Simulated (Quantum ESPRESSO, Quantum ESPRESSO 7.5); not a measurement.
# Ta(100) under a row of overlayers

Wanted: work-function changes of Ta(100) along a row of adsorbates.

Main program and level: Quantum ESPRESSO 7.5; plane-wave DFT, PBE, GBRV ultrasoft pseudopotentials.

The experiments to compare with:

“Anisotropic work function of elemental crystals” (2019, arxiv:1902.07811) quotes from earlier work for Ta (clean (100) face): work function (clean (100) face) 4.1 eV.

## Step 1: Starting point

The cell holds 5 atoms: 5 Ta. Cell: a = 3.310 Å, b = 3.310 Å, c = 22.620 Å, α = 90.0°, β = 90.0°, γ = 90.0°. It derives from Ta. Vacuum lies along c.

This is the clean slab. Each overlayer is one atom a surface cell, set on the hollow site and held there by symmetry.

## Step 2: Relaxation with pw.x, clean face, with nosym = False

A first try, with the settings that serve most slabs.

The input, clean.relax.try.in:

```
&control
  prefix = 'clean.relax'
  outdir = './out'
  pseudo_dir = './pseudo'
  nstep = 40
  forc_conv_thr = 0.001
  calculation = 'relax'
/
&system
  ibrav = 0
  nat = 5
  ntyp = 1
  ecutwfc = 40
  ecutrho = 200
  occupations = 'smearing'
  smearing = 'mv'
  degauss = 0.02
/
&electrons
  conv_thr = 1e-07
  mixing_beta = 0.4
  electron_maxstep = 120
  mixing_mode = 'local-TF'
/
&ions
/
ATOMIC_SPECIES
  Ta  180.9479  ta_pbe_v1.uspp.F.UPF
CELL_PARAMETERS angstrom
  3.31000000000000 0.00000000000000 0.00000000000000
  0.00000000000000 3.31000000000000 0.00000000000000
  0.00000000000000 0.00000000000000 22.62000000000000
ATOMIC_POSITIONS crystal
  Ta  0.000000000000 0.000000000000 0.353669319187 0 0 0
  Ta  0.500000000000 0.500000000000 0.426834659593 0 0 0
  Ta  0.000000000000 0.000000000000 0.500000000000 0 0 0
  Ta  0.500000000000 0.500000000000 0.573165340407
  Ta  0.000000000000 0.000000000000 0.646330680813
K_POINTS automatic
  8 8 1 0 0 0
```

Command:

```console
$ OMP_NUM_THREADS=1 mpirun -n 4 pw.x -nk 4 -in clean.relax.try.in > clean.relax.try.out
```

What it wrote:

```text
Program PWSCF v.7.5 starts
[citation notice left out]

     Parallel version (MPI & OpenMP), running on       4 processor cores
     Number of MPI processes:                 4
     Threads/MPI process:                     1

     MPI processes distributed on     1 nodes
[...]
Current dimensions of program PWSCF are:
     Max number of different atomic species (ntypx) = 10
     Max number of k-points (npk) =  40000
     Max angular momentum in pseudopotentials (lmaxx) =  4
     Message from routine setup:
     using ibrav=0 with symmetry is DISCOURAGED, use correct ibrav instead

     K-points division:     npool     =       4
     Subspace diagonalization in iterative solution of the eigenvalue problem:
     a serial algorithm will be used

     G-vector sticks info
     --------------------
     sticks:   dense  smooth     PW     G-vecs:    dense   smooth      PW
     Sum         621     497    149                79701    57253    9707

     Using Slab Decomposition

     bravais-lattice index     =            0
     lattice parameter (alat)  =       6.2550  a.u.
     unit-cell volume          =    1672.4194 (a.u.)^3
     number of atoms/cell      =            5
     number of atomic types    =            1
     number of electrons       =        65.00
     number of Kohn-Sham states=           40
     kinetic-energy cutoff     =      40.0000  Ry
     charge density cutoff     =     200.0000  Ry
     scf convergence threshold =      1.0E-07
     mixing beta               =       0.4000
     number of iterations used =            8  local-TF  mixing
     energy convergence thresh.=      1.0E-04
     force convergence thresh. =      1.0E-03
     Exchange-correlation= SLA  PW   PBE  PBE
                           (   1   4   3   4   0   0   0)
     nstep                     =           40

[...]
PseudoPot. # 1 for Ta read from file:
     ./pseudo/ta_pbe_v1.uspp.F.UPF
     Pseudo is Ultrasoft + core correction, Zval = 13.0
     Generated by new atomic code, or converted to UPF format
     Using radial grid of  921 points,  7 beta functions with:
                l(1) =   0
                l(2) =   0
                l(3) =   1
                l(4) =   1
                l(5) =   2
                l(6) =   2
                l(7) =   3
     Q(r) pseudized with  6 coefficients,  rinner =    1.300   1.300   1.300
                                                       1.300   1.300   1.300
                                                       1.300

     atomic species   valence    mass     pseudopotential
     Ta               13.00   180.94790     Ta( 1.00)

     16 Sym. Ops., with inversion, found

   Cartesian axes

     site n.     atom                  positions (alat units)
[...]
negative rho (up, down):  4.820E-01 0.000E+00

[...]
total energy              =    -708.86223636 Ry
     estimated scf accuracy    <       2.49890082 Ry

[...]
iteration # 29     ecut=    40.00 Ry     beta= 0.40
[...]
negative rho (up, down):  4.864E-01 0.000E+00

[...]
total energy              =    -709.11855834 Ry
     estimated scf accuracy    <       0.00000011 Ry

     iteration # 30     ecut=    40.00 Ry     beta= 0.40
[...]
negative rho (up, down):  4.864E-01 0.000E+00

[...]
End of self-consistent calculation

          k = 0.0000 0.0000 0.0000 (  7143 PWs)   bands (ev):

   -63.7628 -63.7628 -62.8175 -62.7750 -62.6577 -30.2848 -30.2813 -30.1182
   -30.1182 -30.1145 -30.1145 -29.5238 -29.3965 -29.3965 -29.3106 -29.1479
   -29.1479 -28.9443 -28.8428 -28.8428  -2.9688  -1.5433   0.3108   0.8954
     1.0084   1.4232   1.7449   3.2748   4.3595   4.5279   5.0150   5.0150
     5.0385   5.0385   5.2810   5.3327   5.6916   5.6916   6.0419   7.1659

[...]
the Fermi energy is     4.5563 ev

!    total energy              =    -709.11855834 Ry
     estimated scf accuracy    <          5.4E-09 Ry
     smearing contrib. (-TS)   =      -0.00133737 Ry
     internal energy E=F+TS    =    -709.11722098 Ry

     The total energy is F=E-TS. E is the sum of the following terms:
     one-electron contribution =   -4000.04550737 Ry
     hartree contribution      =    1997.67713910 Ry
     xc contribution           =    -210.73293841 Ry
     ewald contribution        =    1503.98408570 Ry

     convergence has been achieved in  30 iterations

     negative rho (up, down):  4.864E-01 0.000E+00

     Forces acting on atoms (cartesian axes, Ry/au):

     atom    1 type  1   force =     0.00000000    0.00000000    0.05167468
     atom    2 type  1   force =     0.00000000    0.00000000   -0.05629474
     atom    3 type  1   force =     0.00000000    0.00000000    0.00000000
     atom    4 type  1   force =     0.00000000    0.00000000    0.05629474
     atom    5 type  1   force =     0.00000000    0.00000000   -0.05167468

     Total force =     0.076416     Total SCF correction =     0.000259

     BFGS Geometry Optimization
     Energy error            =      5.3E-03 Ry
     Gradient error          =      5.6E-02 Ry/Bohr

     number of scf cycles    =   1
     number of bfgs steps    =   0

     energy             new  =    -709.1185583446 Ry

     new trust radius        =       0.0562947397 bohr
     new conv_thr            =       0.0000001000 Ry

ATOMIC_POSITIONS (crystal)
Ta               0.0000000000        0.0000000000        0.3536693192    0   0   0
Ta               0.5000000000        0.5000000000        0.4268346596    0   0   0
[MPI's abort notice left out]
Ta               0.0000000000        0.0000000000        0.5000000000    0   0   0
Ta               0.5000000000        0.5000000000        0.5744823118
Ta               0.0000000000        0.0000000000        0.6451217922

 %%%%%%%%%%%%%%%%%%%%%%%%%%%%%%%%%%%%%%%%%%%%%%%%%%%%%%%%%%%%%%%%%%%%%%%%%%%%%%
     Error in routine checkallsym (1):
     some of the original symmetry operations not satisfied
 %%%%%%%%%%%%%%%%%%%%%%%%%%%%%%%%%%%%%%%%%%%%%%%%%%%%%%%%%%%%%%%%%%%%%%%%%%%%%%

     stopping ...
[the rest left out]
```

Elapsed: 72 s, on 4 MPI ranks of Intel Xeon Platinum 8559C (Emerald Rapids), shared host; peak memory 0.91 GiB.

This try failed: “checkallsym (1): some of the original symmetry operations not satisfied”.

The message: “checkallsym (1): some of the original symmetry operations not satisfied”. The slab starts symmetric, and holding atoms on one side alone breaks that symmetry at the first step; without symmetry the check falls away, at the price of more k points.

## Step 3: Relaxing the ions, clean face

The run is repeated without symmetry.

The upper layers and the overlayer are relaxed in a plain periodic cell; the small field of the images is left in for this step. Atoms flagged 0 0 0 are held.

clean.relax.in is the input of step 2 with these lines changed:

```diff
@@ -17,2 +17,3 @@
   degauss = 0.02
+  nosym = .true.
 /
```

Command:

```console
$ OMP_NUM_THREADS=1 mpirun -n 4 pw.x -nk 4 -in clean.relax.in > clean.relax.out
```

What it wrote:

```text
[banner, memory and clock lines left out]
Program PWSCF v.7.5 starts
[citation notice left out]

[...]
bravais-lattice index     =            0
     lattice parameter (alat)  =       6.2550  a.u.
     unit-cell volume          =    1672.4194 (a.u.)^3
     number of atoms/cell      =            5
     number of atomic types    =            1
     number of electrons       =        65.00
     number of Kohn-Sham states=           40
     kinetic-energy cutoff     =      40.0000  Ry
     charge density cutoff     =     200.0000  Ry
     scf convergence threshold =      1.0E-07
     mixing beta               =       0.4000
     number of iterations used =            8  local-TF  mixing
     energy convergence thresh.=      1.0E-04
     force convergence thresh. =      1.0E-03
     Exchange-correlation= SLA  PW   PBE  PBE
                           (   1   4   3   4   0   0   0)
     nstep                     =           40

[...]
PseudoPot. # 1 for Ta read from file:
     ./pseudo/ta_pbe_v1.uspp.F.UPF
     Pseudo is Ultrasoft + core correction, Zval = 13.0
     Generated by new atomic code, or converted to UPF format
     Using radial grid of  921 points,  7 beta functions with:
                l(1) =   0
                l(2) =   0
                l(3) =   1
                l(4) =   1
                l(5) =   2
                l(6) =   2
                l(7) =   3
     Q(r) pseudized with  6 coefficients,  rinner =    1.300   1.300   1.300
                                                       1.300   1.300   1.300
                                                       1.300

     atomic species   valence    mass     pseudopotential
     Ta               13.00   180.94790     Ta( 1.00)

     No symmetry found

[...]
number of k points=    34  Marzari-Vanderbilt smearing, width (Ry)=  0.0200
[...]
Dense  grid:    79701 G-vectors     FFT dimensions: (  30,  30, 200)

     Smooth grid:    57253 G-vectors     FFT dimensions: (  25,  25, 180)

     Initial potential from superposition of free atoms

     starting charge      64.9944, renormalised to      65.0000

     negative rho (up, down):  4.684E-01 0.000E+00
     Starting wfcs are   65 randomized atomic wfcs

     per-process dynamical memory:   106.4 Mb

     Self-consistent Calculation

     iteration #  1     ecut=    40.00 Ry     beta= 0.40
     Davidson diagonalization with overlap
     ethr =  1.00E-02,  avg # of iterations =  2.0

     negative rho (up, down):  4.723E-01 0.000E+00

     total energy              =    -709.23198004 Ry
     estimated scf accuracy    <       5.06565368 Ry

     iteration #  2     ecut=    40.00 Ry     beta= 0.40
[...]
negative rho (up, down):  4.820E-01 0.000E+00

[...]
total energy              =    -708.86176151 Ry
     estimated scf accuracy    <       2.49973870 Ry

     iteration #  3     ecut=    40.00 Ry     beta= 0.40
[...]
negative rho (up, down):  4.730E-01 0.000E+00

[...]
total energy              =    -708.60958556 Ry
     estimated scf accuracy    <       2.64128640 Ry

     iteration #  4     ecut=    40.00 Ry     beta= 0.40
[...]
negative rho (up, down):  4.807E-01 0.000E+00

[...]
total energy              =    -709.45776671 Ry
     estimated scf accuracy    <       5.61466830 Ry

     iteration #  5     ecut=    40.00 Ry     beta= 0.40
[...]
negative rho (up, down):  4.821E-01 0.000E+00

[...]
total energy              =    -709.30657527 Ry
     estimated scf accuracy    <       5.24822007 Ry

     iteration #  6     ecut=    40.00 Ry     beta= 0.40
[...]
negative rho (up, down):  4.819E-01 0.000E+00

[...]
total energy              =    -709.30164430 Ry
     estimated scf accuracy    <       3.76146598 Ry

[...]
iteration # 28     ecut=    40.00 Ry     beta= 0.40
[...]
negative rho (up, down):  4.864E-01 0.000E+00

[...]
total energy              =    -709.11855826 Ry
     estimated scf accuracy    <       0.00000021 Ry

     iteration # 29     ecut=    40.00 Ry     beta= 0.40
[...]
negative rho (up, down):  4.865E-01 0.000E+00

[...]
total energy              =    -709.11855805 Ry
     estimated scf accuracy    <       0.00000217 Ry

     iteration # 30     ecut=    40.00 Ry     beta= 0.40
[...]
negative rho (up, down):  4.864E-01 0.000E+00

[...]
total energy              =    -709.11855828 Ry
     estimated scf accuracy    <       0.00000052 Ry

     iteration # 31     ecut=    40.00 Ry     beta= 0.40
[...]
negative rho (up, down):  4.864E-01 0.000E+00

[...]
End of self-consistent calculation

          k = 0.0000 0.0000 0.0000 (  7143 PWs)   bands (ev):

   -63.7627 -63.7627 -62.8173 -62.7750 -62.6572 -30.2847 -30.2812 -30.1181
   -30.1181 -30.1144 -30.1144 -29.5234 -29.3962 -29.3962 -29.3106 -29.1479
   -29.1479 -28.9439 -28.8425 -28.8425  -2.9687  -1.5431   0.3109   0.8955
     1.0086   1.4234   1.7450   3.2750   4.3597   4.5280   5.0152   5.0152
     5.0385   5.0386   5.2811   5.3329   5.6918   5.6918   6.0420   7.1660

          k = 0.0000 0.1250 0.0000 (  7139 PWs)   bands (ev):

   -63.7614 -63.7613 -62.8121 -62.7743 -62.6606 -30.2887 -30.2850 -30.1520
   -30.1513 -30.1095 -30.1065 -29.5231 -29.4717 -29.3779 -29.2606 -29.1820
   -29.1508 -28.9158 -28.8636 -28.8610  -2.6461  -1.2886   0.4468   1.0756
     1.2441   1.4760   1.9837   3.2595   4.1764   4.4634   4.5335   4.6809
     4.7076   5.2012   5.2276   5.3823   5.3868   6.4490   6.4906   6.5906

[...]
the Fermi energy is     4.5564 ev

!    total energy              =    -709.11855831 Ry
     estimated scf accuracy    <       0.00000004 Ry
     smearing contrib. (-TS)   =      -0.00133645 Ry
     internal energy E=F+TS    =    -709.11722186 Ry

     The total energy is F=E-TS. E is the sum of the following terms:
     one-electron contribution =   -4000.04098935 Ry
     hartree contribution      =    1997.67259161 Ry
     xc contribution           =    -210.73290983 Ry
     ewald contribution        =    1503.98408570 Ry

     convergence has been achieved in  31 iterations

     negative rho (up, down):  4.864E-01 0.000E+00

     Forces acting on atoms (cartesian axes, Ry/au):

     atom    1 type  1   force =     0.00000014   -0.00000006    0.05164694
     atom    2 type  1   force =    -0.00000000    0.00000002   -0.05638214
     atom    3 type  1   force =     0.00000003   -0.00000003    0.00000325
     atom    4 type  1   force =    -0.00000006    0.00000002    0.05638435
     atom    5 type  1   force =    -0.00000011    0.00000004   -0.05165240

     Total force =     0.076467     Total SCF correction =     0.000816

     BFGS Geometry Optimization
     Energy error            =      5.3E-03 Ry
     Gradient error          =      5.6E-02 Ry/Bohr

     number of scf cycles    =   1
     number of bfgs steps    =   0

     energy             new  =    -709.1185583139 Ry

     new trust radius        =       0.0563843496 bohr
     new conv_thr            =       0.0000001000 Ry

ATOMIC_POSITIONS (crystal)
Ta               0.0000000000        0.0000000000        0.3536693192    0   0   0
Ta               0.5000000000        0.5000000000        0.4268346596    0   0   0
Ta               0.0000000000        0.0000000000        0.5000000000    0   0   0
Ta               0.4999999900        0.5000000027        0.5744844082
Ta              -0.0000000170        0.0000000066        0.6451223133

[...]
NEW-OLD atomic charge density approx. for the potential

     negative rho (up, down):  4.912E-01 0.000E+00

     per-process dynamical memory:   121.6 Mb

[...]
!    total energy              =    -709.12365756 Ry
[...]
Total force =     0.056694     Total SCF correction =     0.000256
[...]
number of bfgs steps    =   1
[...]
energy             new  =    -709.1236575628 Ry
[...]
new trust radius        =       0.0620227846 bohr
[...]
!    total energy              =    -709.12747288 Ry
[...]
Total force =     0.033541     Total SCF correction =     0.000620
[...]
number of bfgs steps    =   2
[...]
energy             new  =    -709.1274728757 Ry
[...]
new trust radius        =       0.0930341769 bohr
[...]
!    total energy              =    -709.12937841 Ry
[...]
Total force =     0.013073     Total SCF correction =     0.000170
[...]
number of bfgs steps    =   3
[...]
energy             new  =    -709.1293784146 Ry
[...]
new trust radius        =       0.0097278264 bohr
[...]
!    total energy              =    -709.12988619 Ry
[...]
Total force =     0.009361     Total SCF correction =     0.000023
[...]
number of bfgs steps    =   6
[...]
energy             new  =    -709.1298861897 Ry
[...]
new trust radius        =       0.0240763703 bohr
[...]
Self-consistent Calculation

[...]
iteration # 12     ecut=    40.00 Ry     beta= 0.40
[...]
negative rho (up, down):  4.893E-01 0.000E+00

[...]
End of self-consistent calculation

          k = 0.0000 0.0000 0.0000 (  7143 PWs)   bands (ev):

   -63.7128 -63.4159 -62.8134 -62.7036 -62.5143 -30.2388 -30.0646 -30.0646
   -30.0396 -29.8675 -29.8675 -29.5184 -29.3577 -29.3577 -29.1876 -28.9939
   -28.9939 -28.8799 -28.7702 -28.7702  -2.9424  -1.5126   0.4138   0.8201
     1.0470   1.5835   1.5944   3.3438   4.4233   4.6018   5.0332   5.0332
     5.1813   5.2408   5.2408   5.6780   5.6994   5.6994   5.8571   7.1632

          k = 0.0000 0.1250 0.0000 (  7139 PWs)   bands (ev):

   -63.7115 -63.4139 -62.8087 -62.7056 -62.5152 -30.2427
```

The job ended after 9.6 min (4 MPI ranks; peak memory 0.99 GiB; 38 min of CPU time).

The steps of the relaxation:

```csv
step,energy less that of the first step (eV),largest force (eV/Å)
1,0.0000,1.4497
2,-0.0694,1.0694
3,-0.1213,0.7282
4,-0.1472,0.2868
5,-0.1493,0.2461
6,-0.1514,0.2173
7,-0.1541,0.1883
8,-0.1574,0.1475
9,-0.1608,0.0826
10,-0.1623,0.0040
11,-0.1623,0.0006
```

The atoms that moved most (Å):

```csv
atom,dx,dy,dz,length
Ta5,0.000,0.000,-0.182,0.182
Ta4,0.000,0.000,0.038,0.038
```

The relaxed structure:

```cif
data_structure
_symmetry_space_group_name_H-M 'P 1'
_symmetry_Int_Tables_number 1
_cell_length_a 3.3100
_cell_length_b 3.3100
_cell_length_c 22.6200
_cell_angle_alpha 90.000
_cell_angle_beta 90.000
_cell_angle_gamma 90.000
_cell_volume 247.83
loop_
_atom_site_label
_atom_site_type_symbol
_atom_site_fract_x
_atom_site_fract_y
_atom_site_fract_z
_atom_site_occupancy
Ta1 Ta 0.00000 0.00000 0.35367 1
Ta2 Ta 0.50000 0.50000 0.42683 1
Ta3 Ta 0.00000 0.00000 0.50000 1
Ta4 Ta 0.50000 0.50000 0.57486 1
Ta5 Ta 0.00000 0.00000 0.63829 1
```

The relaxation lowers the energy by 32 meV an atom. On the free atoms the largest force ends at 0.001 eV/Å.

This step gave:

| Property | Result |
| --- | --- |
| free energy | -9648.2118 eV |
| Fermi energy | 4.586 eV |

(Part 1 of 8 ends here.)

[Logs are printed without paths, hosts, clocks, repeated set-up lines and the standing remarks that a program may print on its own settings, such as how far it seeks lower states.]

[Hosts, paths, dates, database ids (printed as entryN), source tags and the programs' standing remarks are cut or masked in the printed files.]

[Maps of the electrostatic potential energy from the unnamed code leave out the sawtooth potential of an applied field or a dipole correction, so their vacuum need not be flat; planar profiles and work functions include it.]
